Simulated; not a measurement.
# Magnetic state of GdNi2As2 from several starts, part 2 of 2

Does GdNi2As2 prefer parallel or opposed moments?

Plane-wave spin-polarised DFT; first run at PBEsol with U = 6 eV on Gd f; each input names its own settings.

So far, largest site moment (μB): step 2 (order 1, typed as ferro +++) 7.08; step 3 (run 2 (ferri ++−)) 7.08; step 4 (start 3: antiferro q=(0,0,1/2) +−+−+−) 7.09.

### Step 5. Start 4: antiferro q=(1/2,1/2,1/2) +−+−+−

Level of this step: PBEsol with U = 6 eV on Gd f; plane-wave spin-polarised DFT, collinear, default PAW files, self-consistent single point.

A self-consistent run from these starting moments shows which magnetic state they lead to.

The cell is doubled to 10 atoms to hold this order.

This run holds the same structure in another cell (a 5.714 → 11.428 Å, b 5.714 → 9.905 Å, c 11.428 → 4.031 Å, α 138.7 → 90.0°, β 138.7 → 69.3°, γ 59.8 → 29.9°).

Input file input.yaml:

```yaml
crystal:
  lattice:
    - [-4.0312370682, 4.0312370682, 9.9046743222]
    - [0.0, 0.0, 9.9046743222]
    - [0.0, 4.0312370682, 0.0]
  atoms:
    - { symbol: Gd, position: [0.0, 0.0, 0.0], spin: 7.0 }
    - { symbol: Gd, position: [0.5, 0.0, 0.0], spin: -7.0 }
    - { symbol: Ni, position: [0.0, 0.25, 0.5], spin: 1.0 }
    - { symbol: Ni, position: [0.5, 0.25, 0.5], spin: -1.0 }
    - { symbol: Ni, position: [0.5, 0.75, 0.5], spin: 1.0 }
    - { symbol: Ni, position: [0.0, 0.75, 0.5], spin: -1.0 }
    - { symbol: As, position: [0.0, 0.3693613, 0.0] }
    - { symbol: As, position: [0.5, 0.3693613, 0.0] }
    - { symbol: As, position: [0.0, 0.6306387, 0.0] }
    - { symbol: As, position: [0.5, 0.6306387, 0.0] }
magnetization:
  spin_polarized: true
kpoints:
  mp_grid: { grid: [7, 14, 14] }
hamiltonian:
  xc: pbesol
  hubbard:
    sites: [{ species: Gd, l: f, u_eff: 6.0 }]
    projectors: ortho-atomic
scf:
  occupations: { method: fermi_dirac, width: 0.1 }
  lower_state_search: "off"
checkpoint:
  write: ground.run
  compress: false
  write_wavefunctions: false
  write_every: 100000
```

Started as:

```
$ dft run input.yaml --threads 4 --pin off --max-ram 8192MiB --backend cpu --events-out ev --progress --plain --runs-dir out
```

Numbers of over 12 decimals in the logs are rounded to 6 here.

Log:

```text
[...]
Crystal: 10 atoms, lattice volume = 160.960 Å³
Basis set: ecut = 420 eV, 3161 PW (Γ)
Bands: 112, of which v1, the nominal top of the filled ones, is band 84 counted from 1 (83 counted from 0)
Symmetry: 8 space group operations
[...]
k-points: 144 of 1372 (time reversal used)
[...]
Starting moments: Σ|m| = 18 μB on 6 of 10 sites
[...]
Free energy (F): -60935.876959 eV
[...]
Internal energy: -60935.746417 eV  (E = F + TS)
E sigma→0 (E₀):  -60935.811688 eV
Entropy (-TS):   -0.130542 eV (-13.054 meV/atom)
Fermi energy:    16.426597 eV
[...]
Occupation matrices written to <dir>
[key lines of the parts left out:]
SCF converged after 17 iterations
Magnetization: 0.0000 μB (84.0000 up, 84.0000 down)
```

Elapsed: 44 s, on 4 threads of AMD EPYC 9R45, shared host; peak memory 3.6 GiB; 2.9 min of CPU time.

The run ends antiferromagnetic, with moments up to 7.09 μB; some typed moments fell under 0.15 μB, 0.418 meV an atom below the first run in free energy.

### Step 6. Run 5 (antiferro q=(0,1/2,0) +−+−+−)

This order needs a doubled cell of 10 atoms.

This run holds the same structure in another cell (a 11.428 → 5.714 Å, b 9.905 → 11.428 Å, c 4.031 → 5.714 Å, α 90.0 → 138.7°, β 69.3 → 138.7°, γ 29.9 → 59.8°).

input.yaml, the sections that differ from step 5:

```yaml
crystal:
  lattice:
    - [-2.0156185341, 2.0156185341, 4.9523371611]
    - [4.0312370682, -4.0312370682, 9.9046743222]
    - [2.0156185341, 2.0156185341, -4.9523371611]
  atoms:
    - { symbol: Gd, position: [0.0, 0.0, 0.0], spin: 7.0 }
    - { symbol: Gd, position: [0.0, 0.5, 0.0], spin: -7.0 }
    - { symbol: Ni, position: [0.75, 0.125, 0.5], spin: 1.0 }
    - { symbol: Ni, position: [0.75, 0.625, 0.5], spin: -1.0 }
    - { symbol: Ni, position: [0.25, 0.375, 0.5], spin: 1.0 }
    - { symbol: Ni, position: [0.25, 0.875, 0.5], spin: -1.0 }
    - { symbol: As, position: [0.3693613, 0.18468065, 0.0] }
    - { symbol: As, position: [0.3693613, 0.68468065, 0.0] }
    - { symbol: As, position: [0.6306387, 0.31531935, 0.0] }
    - { symbol: As, position: [0.6306387, 0.81531935, 0.0] }
kpoints:
  mp_grid: { grid: [14, 7, 14] }
# magnetization, hamiltonian, scf, checkpoint: as in step 5
```

Log:

```text
[...]
Crystal: 10 atoms, lattice volume = 160.960 Å³
Basis set: ecut = 420 eV, 3177 PW (Γ), FFT grids on a1+a3, a2+2a3, a3
Bands: 112, of which v1, the nominal top of the filled ones, is band 84 counted from 1 (83 counted from 0)
Symmetry: 2 space group operations
[...]
k-points: 372 of 1372 (time reversal used)
[...]
Free energy (F): -60935.881158 eV
[...]
Internal energy: -60935.751616 eV  (E = F + TS)
E sigma→0 (E₀):  -60935.816387 eV
Entropy (-TS):   -0.129543 eV (-12.954 meV/atom)
Fermi energy:    16.422814 eV
[...]
Occupation matrices written to <dir>
[key lines of the parts left out:]
SCF converged after 18 iterations
Magnetization: 0.0000 μB (84.0000 up, 84.0000 down)
```

The job ended after 2.3 min (4 threads; peak memory 7.2 GiB; 8.8 min of CPU time).

The run ends antiferromagnetic, with moments up to 7.09 μB; some typed moments fell under 0.15 μB, 0.838 meV an atom below the first run in free energy.

### Step 7. Energies of the orders

Lowest of the starts tried; no proof of the ground state; magnetic atoms are those with over 0.25 μB in the lowest state with moments; «order kept» is no where a typed moment turned over or fell under 0.15 μB. Ranking, by row:

| typed order | final state | order kept | energy over the lowest (meV an atom) | energy (meV a magnetic atom) | largest moment (μB) | net moment (μB a cell) | atoms |
| --- | --- | --- | --- | --- | --- | --- | --- |
| antiferro q=(0,1/2,0) +-+-+- | antiferromagnetic | no | 0 | 0 | 7.094 | 0 | 10 |
| antiferro q=(0,0,1/2) +-+-+- | antiferromagnetic | no | 0.382 | 1.91 | 7.09 | 0 | 10 |
| antiferro q=(1/2,1/2,1/2) +-+-+- | antiferromagnetic | no | 0.42 | 2.099 | 7.089 | 0 | 10 |
| ferri ++- | ferromagnetic | no | 0.837 | 4.187 | 7.081 | 7.075 | 5 |
| ferro +++ | ferromagnetic | no | 0.838 | 4.19 | 7.081 | 7.075 | 5 |

### Step 8. What came out

```
lowest state found                : antiferromagnetic (typed antiferro q=(0,1/2,0) +−+−+−)
largest site moment in that state : 7.09 μB
net moment a cell in that state   : 0 μB
next state                        : antiferromagnetic, 1.91 meV a magnetic atom higher
```

Of the runs that finished, the antiferromagnetic state from the start «antiferro q=(0,1/2,0) +−+−+−» lies lowest, with moments up to 7.09 μB, 1.9 meV a magnetic atom below the next, another antiferromagnetic state. The two lowest states lie so close that the mesh, the functional or spin–orbit coupling could swap them.

What this leaves open: Only free energies at a smearing of 0.1 eV are compared; with states at the Fermi level the differences shift at zero width. Only 4 distinct end states were reached, which is no proof of the ground state: further patterns and wavevectors are not in the ranking. The cell is a computed entry of a database, at its computed volume; whether it is the phase that this substance takes at low temperature was not checked, so the results belong to this structure alone. The program's own search for lower states was off in the run that this rests on. The 4f shell is half filled, so it carries no orbital moment to first order.

[Logs and program files are shortened in this print: banners, set-up blocks, solver, clock and traceback lines can be left out without a mark of their own.]

[Logs are printed without paths, hosts, clocks, repeated set-up lines and the standing remarks that a program may print on its own settings, such as how far it seeks lower states.]

[Hosts, paths, dates, database ids (printed as entryN), source tags and the programs' standing remarks are cut or masked in the printed files.]

[Where a cell is said to come from a database of computed structures, the database is the Materials Project.]
